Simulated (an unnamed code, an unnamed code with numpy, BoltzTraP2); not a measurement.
**BN: polar coupling, polarons and model mobilities**

Wanted: Fröhlich constants, polaron energies and a first estimate of mobilities in BN.

Method: DFT PBE, scalar-relativistic, plane waves, PAW, in the unnamed code.

### 1. The starting structure

Symmetry: P6_3mc, No. 186, hexagonal system. Conventional cell: a = 2.555 Å, b = 2.555 Å, c = 4.225 Å, α = 90.00°, β = 90.00°, γ = 120.00°. Nearest to B lie 4 N at 1.57 to 1.58 Å. Nearest to N lie 4 B at 1.57 to 1.58 Å. Farther neighbours and most contacts between anions are not listed.

### 2. Tighter thresholds

The runs that follow take small differences, which need a base closer to rest than an ordinary relaxation gives.

input.yaml

```yaml
crystal:
  lattice:
    - [2.5545802336, 0.0, 0.0]
    - [-1.2772901168, 2.2123313783, 0.0]
    - [0.0, 0.0, 4.224514613]
  atoms:
    - { symbol: B, position: [0.6666666667, 0.3333333333, 0.9998058472] }
    - { symbol: B, position: [0.3333333333, 0.6666666667, 0.4998058472] }
    - { symbol: "N", position: [0.6666666667, 0.3333333333, 0.6251941528] }
    - { symbol: "N", position: [0.3333333333, 0.6666666667, 0.1251941528] }
kpoints:
  mp_grid: { grid: [12, 12, 6] }
hamiltonian:
  xc: pbe
scf:
  occupations: { method: fixed }
output:
  forces: true
  stress: true
  eigenvalues: true
relax:
  adjacent_minimum: "off"
  f_tol: 0.001
  max_steps: 60
  cell: { stress_tol: 0.01 }
```

The run is started by

```
dft run input.yaml --threads 2 --pin off --max-ram 5120MiB --backend cpu --events-out ev --progress --plain --runs-dir out
```

Numbers of over 12 decimals in the logs are rounded to 6 here.

What it wrote:

```text
Engine: dft, aarch64-unknown-linux-gnu
Pseudopotentials: kind: paw
Pseudopotential: B, paw, valence charge 3, recommended cutoff 420 eV (normal), B.paw
Pseudopotential: N, paw, valence charge 5, recommended cutoff 420 eV (normal), N.paw
Functional definition: PBE
  parameter kappa = 0.804
  parameter beta = 0.066725
  exchange = pbe_x(kappa = kappa, mu = beta*pi^2/3)
[...]
cell:  # Å, volume = 23.8747 Å³
    - [2.554541, 0.0, 0]
    - [-1.277271, 2.212297801248, 0]
    - [0.0, 0, 4.224554]
  atoms:
    - { symbol: B, position: [0.666667, 0.333333, 0.999806] }
    - { symbol: B, position: [0.333333, 0.666667, 0.499806] }
    - { symbol: N, position: [0.666667, 0.333333, 0.625194] }
    - { symbol: N, position: [0.333333, 0.666667, 0.125194] }
[key lines of the parts left out:]
SCF converged after 5 iterations
Free energy (F): -1084.482897 eV
Fermi energy:    11.165073 eV
P = ⅓ Tr σ = -0.0063 GPa (-0.063 kbar)
```

Run time: 3.5 s. Hardware: 2 threads of Arm Neoverse V2, shared host; peak memory 0.29 GiB; 6.6 s of CPU time.

Little changed from the start: no atom moved by 0.005 Å and no cell edge by 0.1 %.

This step gave:

| Property | Result |
| --- | --- |
| free energy | -1084.4829 eV |
| pressure | -0.006257 GPa |
| energy per atom | -271.1207 eV |
| volume per atom | 5.969 Å³ |
| VBM k | 0, 0, 0 |
| CBM k | 0.3333, 0.3333, 0 |
| gap on the ground-state mesh | 5.227 eV |
| direct gap on the ground-state mesh | 8.245 eV |

### 3. Effective masses

Central differences along 13 directions give the curvature at each extremum. Two step lengths are used, which the caption names.

input.yaml

```yaml
crystal:
  lattice:
    - [2.5545414622, 0.0, 0.0]
    - [-1.2772707311, 2.2122978012, 0.0]
    - [0.0, 0.0, 4.2245536798]
  atoms:
    - { symbol: B, position: [0.6666666667, 0.3333333333, 0.9998056316] }
    - { symbol: B, position: [0.3333333333, 0.6666666667, 0.4998056316] }
    - { symbol: "N", position: [0.6666666667, 0.3333333333, 0.6251943684] }
    - { symbol: "N", position: [0.3333333333, 0.6666666667, 0.1251943684] }
kpoints:
  mp_grid: { grid: [12, 12, 6] }
hamiltonian:
  xc: pbe
scf:
  occupations: { method: gaussian, width: 0.01 }
  n_extra_bands: 10
output:
  eigenvalues: true
  eigenstates:
    kpoints:
      - [0.333333333, 0.333333333, 0.0]
      - [0.336585877, 0.331707062, 0.0]
      - [0.333333333, 0.336150118, 0.0]
      - [0.333333333, 0.333333333, 0.005378869]
      - [0.335633229, 0.334175153, 0.0]
      - [0.335633229, 0.330191618, 0.0]
      - [0.335633229, 0.332183386, 0.003803435]
      - [0.335633229, 0.332183386, -0.003803435]
      [... 98 more points cut here ...]
checkpoint:
  read: start.run
  write: ck
  compress: false
  write_wavefunctions: false
  write_every: 100000
```

What it wrote:

```text
Warning: checkpoint.read: basis.xc_grid differs: saved 2, current 1 (points along each axis for each point of the dense box; where the key is left out runs that use forces, runs that use the stress, dielectric runs by a finite field, finite-displacement phonons, runs of phonons.displacement_patterns under a GGA or a meta-GGA, phonons by method: dfpt, dielectric runs by the response, runs on support functions, runs on [...]
[...]
--- Band table (eV; the first three rows and the last of 76) ---
  k-point 0: bands = [... 4 lower, 9.0629, 10.9047, 11.1651, 11.1651, 19.5102, 19.5102, 19.7232, 20.5631, ... 6 higher]
  k-point 1: bands = [... 4 lower, 9.1791, 10.0146, 10.9906, 10.9906, 19.7080, 19.7080, 20.0907, 20.5628, ... 6 higher]
  k-point 2: bands = [... 4 lower, 9.5108, 9.5108, 10.5459, 10.5459, 20.2571, 20.2571, 20.4834, 20.5655, ... 6 higher]
  k-point 75: bands = [... 4 lower, 3.5219, 3.5219, 8.1659, 8.1659, 20.4226, 20.4226, 21.3259, 21.3259, ... 6 higher]
[key lines of the parts left out:]
SCF converged after 6 iterations
Free energy (F): -1084.482885 eV
Fermi energy:    13.778683 eV
```

Run time: 2.8 s. Hardware: 2 threads; peak memory 0.28 GiB; 5.2 s of CPU time.

Numbers from this step:

| Item | Value |
| --- | --- |
| gap | 5.227 eV |
| least direct gap at the extrema | 8.345 eV |

Principal masses from central differences at 0.008 and 0.03 1/Å; none where several bands meet, where no mass tensor could be fitted or where the gap at the point is too small for a parabola. Band extrema:

| band | point | k1 | k2 | k3 | valleys in the zone | degeneracy | E - E_VBM (eV) | direct gap there (eV) | m1 (m_e) | m2 (m_e) | m3 (m_e) | DOS mass of one valley (m_e) | conductivity mass (m_e) | non-parabolicity (1/eV) |
| --- | --- | --- | --- | --- | --- | --- | --- | --- | --- | --- | --- | --- | --- | --- |
| conduction | K | 0.3333 | 0.3333 | 0 | 2 | 1 | 5.227 | 10.59 | 0.307 | 0.514 | 0.514 | 0.433 | 0.42 | - |
| valence | Γ | 0 | 0 | 0 | 1 | 2 | 0 | 8.345 | - | - | - | - | - | - |

The refined gap is 5.227 eV, within a few meV of the value on the ground-state mesh.

### 4. Deformation potentials

Levels of different cells share no zero. Differences between bands need none; single edges are taken against the potential at the nuclei.

This step: DFT PBE, scalar-relativistic, plane waves, PAW (unnamed code with numpy post-processing).

Numbers from this step:

| Property | Result |
| --- | --- |
| conduction volume potential | 3.105 eV, from the electrostatic potential at the nuclei |
| valence volume potential | 1.142 eV, from the electrostatic potential at the nuclei |
| longitudinal constants | 921.5, 921.5, 1008 GPa, along x, y and z of the run's Cartesian frame, ions relaxed |
| modulus for uniform scaling (Voigt) | 371.1 GPa |
| bulk modulus | 371.1 GPa |
| volume deformation potential of the gap | 1.963 eV, dE_gap/dlnV |
| pressure coefficient of the gap | -5.3 meV/GPa |

Central differences at +-0.005; hydro per unit volume strain; mean over a degenerate set; potential at the nuclei: smooth potential under a Gaussian of 0.2 Å, mean over atoms; neither reference gives absolute potentials. Deformation, by row:

| strain | band | point | kx (Å⁻¹) | ky (Å⁻¹) | kz (Å⁻¹) | dE/d(strain), from the electrostatic potential at the nuclei (eV) | the same from the deepest semicore band (eV) | lowest branch less the mean (eV) | highest branch less the mean (eV) |
| --- | --- | --- | --- | --- | --- | --- | --- | --- | --- |
| hydro | conduction | K | -1.64 | 0 | 0 | 3.105 | - | - | - |
| hydro | valence | Γ | 0 | 0 | 0 | 1.142 | - | 0 | 0 |
| xx | conduction | K | -1.64 | 0 | 0 | 4.477 | - | - | - |
| xx | valence | Γ | 0 | 0 | 0 | 0.67 | - | -3.618 | 3.618 |
| zz | conduction | K | -1.64 | 0 | 0 | 0.389 | - | - | - |
| zz | valence | Γ | 0 | 0 | 0 | 2.07 | - | 0 | 0 |

One per cent more volume, by uniform scaling, moves the gap of 5.23 eV by +20 meV.

### 5. Zone-centre phonons and dielectric response

The response to fields and displacements at Γ gives ε∞, the Born charges and the optical modes.

This step: DFT PBE, scalar-relativistic, plane waves, PAW (unnamed code).

input.yaml, the sections that differ from step 3:

```yaml
scf:
  occupations: { method: fixed }
output:
  eigenvalues: true
phonons:
  method: dfpt
  dielectric: true
  rigid_motions: translations
# crystal, kpoints, hamiltonian: as in step 3
# checkpoint: removed
```

What it wrote:

```text
[...]
Crystal: 4 atoms, lattice volume = 23.875 Å³
Basis set: ecut = 420 eV, 465 PW (Γ), exchange–correlation on 36×36×60 points (8 copies of the dense FFT grid, shifted against one another)
Bands: 12, of which v1, the nominal top of the filled ones, is band 8 counted from 1 (7 counted from 0)
Symmetry: 12 space group operations
k-points: 242 of 864 (irreducible under 2 space group operations, time reversal used)
[...]
optical modes at Γ + LO–TO along q̂ = [1.0000, 0.0000, 0.0000]:
      ω (cm⁻¹)  modes    IR ((D/Å)²/amu)
[...]
optical modes at Γ + LO–TO along q̂ = [0.0000, 1.0000, 0.0000]:
      ω (cm⁻¹)  modes    IR ((D/Å)²/amu)
[...]
optical modes at Γ + LO–TO along q̂ = [0.0000, 0.0000, 1.0000]:
      ω (cm⁻¹)  modes    IR ((D/Å)²/amu)
[...]
949.34      1             0.0000
       1039.95      2            51.7666
       1109.98      1             0.0000
       1246.93      1            28.7447
[key lines of the parts left out:]
SCF converged after 7 iterations
Free energy (F): -1084.482897 eV
Fermi energy:    11.165072 eV
```

Elapsed: 35 s, on 2 threads; peak memory 0.57 GiB.

This step gave:

```
point group : 6mm
```

ε∞:

```
4.57 0.00 0.00
0.00 4.57 0.00
0.00 0.00 4.73
```

ε₀ (ions relaxed, fixed cell):

```
6.71 0.00 0.00
0.00 6.71 0.00
0.00 0.00 7.27
```

Born charge (rows field, columns displacement) (e), principal values of the symmetric part by kind of site:

| atom | atoms with these values | low | middle | high | mean |
| --- | --- | --- | --- | --- | --- |
| B1 | 2 | 1.85 | 1.85 | 1.95 | 1.88 |
| N3 | 2 | -1.95 | -1.85 | -1.85 | -1.88 |

In full for N3:

```
-1.85  0.00  0.00
 0.00 -1.85  0.00
 0.00  0.00 -1.95
```

Transverse modes. Lines of the infrared spectrum (strongest = 100):

| position (cm⁻¹) | label | IR intensity ((D/A)^2/amu), degenerate modes summed, relative |
| --- | --- | --- |
| 472 | E2 | 0.0 |
| 939 | E2 | 0.0 |
| 949 | B1 | 0.0 |
| 1006 | A1 | 56 |
| 1040 | E1 | 100 |
| 1110 | B1 | 0.0 |

No LO-TO term; unit eigenvectors of the mass-weighted matrix. Modes at Γ, with each element's share of the kinetic energy:

| mode | frequency (cm⁻¹) | symmetry | B % | N % |
| --- | --- | --- | --- | --- |
| 1 | 0.0 | - | 44 | 56 |
| 2 | 0.0 | - | 44 | 56 |
| 3 | 0.0 | - | 44 | 56 |
| 4 | 471.8 | E2 | 40 | 60 |
| 5 | 471.8 | E2 | 40 | 60 |
| 6 | 939.2 | E2 | 60 | 40 |
| 7 | 939.2 | E2 | 60 | 40 |
| 8 | 949.3 | B1 | 25 | 75 |
| 9 | 1006.1 | A1 | 56 | 44 |
| 10 | 1040.0 | E1 | 56 | 44 |
| 11 | 1040.0 | E1 | 56 | 44 |
| 12 | 1110.0 | B1 | 75 | 25 |

Displacements in mode 4 (471.8 cm⁻¹), the largest set to 1:
```
B1   0.00  0.93  0.00
B2   0.00 -0.93  0.00
N3   0.00 -1.00  0.00
N4   0.00  1.00  0.00
```

Displacements in mode 8 (949.3 cm⁻¹), the largest set to 1:
```
B1   0.00  0.00 -0.66
B2   0.00  0.00  0.66
N3   0.00  0.00  1.00
N4   0.00  0.00 -1.00
```

The ions raise the dielectric constant from 4.62 to 6.89, as means over the axes. At Γ itself the modes leave out the LO-TO term; with it the longitudinal polar modes lie above their transverse partners.

### 6. Polaron and mobility models

The masses and dielectric data now enter closed formulas: Feynman's polaron for polar coupling.

This step: DFT PBE, scalar-relativistic, plane waves, PAW (unnamed code with numpy post-processing).

This step gave:

```yaml
electron_hydrogenic_level: 120 meV, effective-mass donor or acceptor, conductivity mass and static constant
electron_bohr_radius: 8.69 Å
froehlich_estimate_of_the_gap_shift: -170.3 meV, zero-point, weak-coupling estimate
```

Isotropic Froehlich model, one effective LO mode; binding, v, w, mass and radius near 0 K, while the mobility takes v and w at 300 K. Polarons, by row:

| carrier | Froehlich alpha | alpha hw (meV) | Feynman binding energy (meV) | v | w | model mass v²/w² (band masses) | radius (Å) | Hellwarth mobility at 300 K (cm²/Vs) |
| --- | --- | --- | --- | --- | --- | --- | --- | --- |
| electron | 0.438 | 68.3 | 68.9 | 2.99 | 2.89 | 1.07 | 29.1 | 1700 |
| hole | 0.658 | 102 | 104 | 3.02 | 2.86 | 1.11 | 15.7 | 480 |

Polar modes alone. The electron mobility, Hellwarth polaron by temperature:

| temperature (K) | electron mobility, Hellwarth polaron (cm²/Vs) |
| --- | --- |
| 100 | 1.0e8 |
| 150 | 3.7e5 |
| 200 | 24000 |
| 300 | 1700 |
| 400 | 484 |
| 500 | 234 |
| 700 | 105 |

Polar modes alone. Table of hole mobility, Hellwarth polaron by temperature:

| temperature (K) | hole mobility, Hellwarth polaron (cm²/Vs) |
| --- | --- |
| 100 | 3.0e7 |
| 150 | 1.0e5 |
| 200 | 6750 |
| 300 | 480 |
| 400 | 136 |
| 500 | 65.9 |
| 700 | 29.7 |

Formulas: α = (e²/4πε₀ħ)(1/ε∞ − 1/ε₀)√(m/2ħω) with the density-of-states mass of one valley; Feynman's variational v and w at temperature (Ōsaka), with Hellwarth's mobility on the conductivity mass; acoustic rate ∝ D² kT g(E)/C; Brooks–Herring impurities; elastic rates added at each energy, and the polar term solved with its in-scattering on Rode's ladder of energies E ± ħω; hydrogenic level 13.6 eV · m/ε₀² on the conductivity mass.

The models took:

| Item | Value |
| --- | --- |
| masses from | DFT PBE, scalar-relativistic, plane waves, PAW  |
| coupling from | DFT PBE, scalar-relativistic, plane waves, PAW  |
| ε∞ | 4.623  |
| ε static | 6.894  |
| LO energy | 155.7 meV, effective (Hellwarth-Biaggio B) |
| longitudinal modulus | 950.3 GPa |
| potential reference | electrostatic potential at the nuclei  |
| electron DOS mass | 0.433 m_e, one valley and band |
| electron conductivity mass | 0.42 m_e |
| electron valleys or bands | 2  |
| hole DOS mass | 0.976 m_e, one valley and band |
| hole conductivity mass | 0.949 m_e |
| hole valleys or bands | 2  |

### 7. What came out

| Quantity | Value |
| --- | --- |
| electron polaron | α = 0.438, binding 68.9 meV, Hellwarth mobility (polar modes) 1700 cm²/Vs at 300 K |
| hole polaron | α = 0.658, binding 104 meV, Hellwarth mobility (polar modes) 480 cm²/Vs at 300 K |
| electron hydrogenic level | 120 meV, effective-mass donor or acceptor, conductivity mass and static constant |
| electron bohr radius | 8.69 Å |
| Fröhlich estimate of the gap shift | -170.3 meV, zero-point, weak-coupling estimate |

In words: Both carriers couple weakly to the polar modes (α under 1), and a band picture holds. No relaxation-time mobility is given for the electron: the model takes no shear part into its acoustic potential for this edge. No relaxation-time mobility is given for the hole: the model takes no shear part into its acoustic potential for this edge. The continuum model cannot tell whether a carrier traps itself on a few atoms, as holes do in many halides and oxides. These are closed-form models on parabolic, isotropic bands, good for trends. They leave out intervalley, optical deformation and piezoelectric scattering, so where polar coupling is weak the mobilities can be several times too high, for holes up to ten times. Semilocal functionals usually give gaps that are too small, and light masses that are too light along with them.

[Launcher and loader lines and one remark on files are left out of these logs.]

[Logs are printed without paths, hosts, clocks, repeated set-up lines and the standing remarks that a program may print on its own settings, such as how far it seeks lower states.]

[Hosts, paths, dates, database ids (printed as entryN), source tags and the programs' standing remarks are cut or masked in the printed files.]
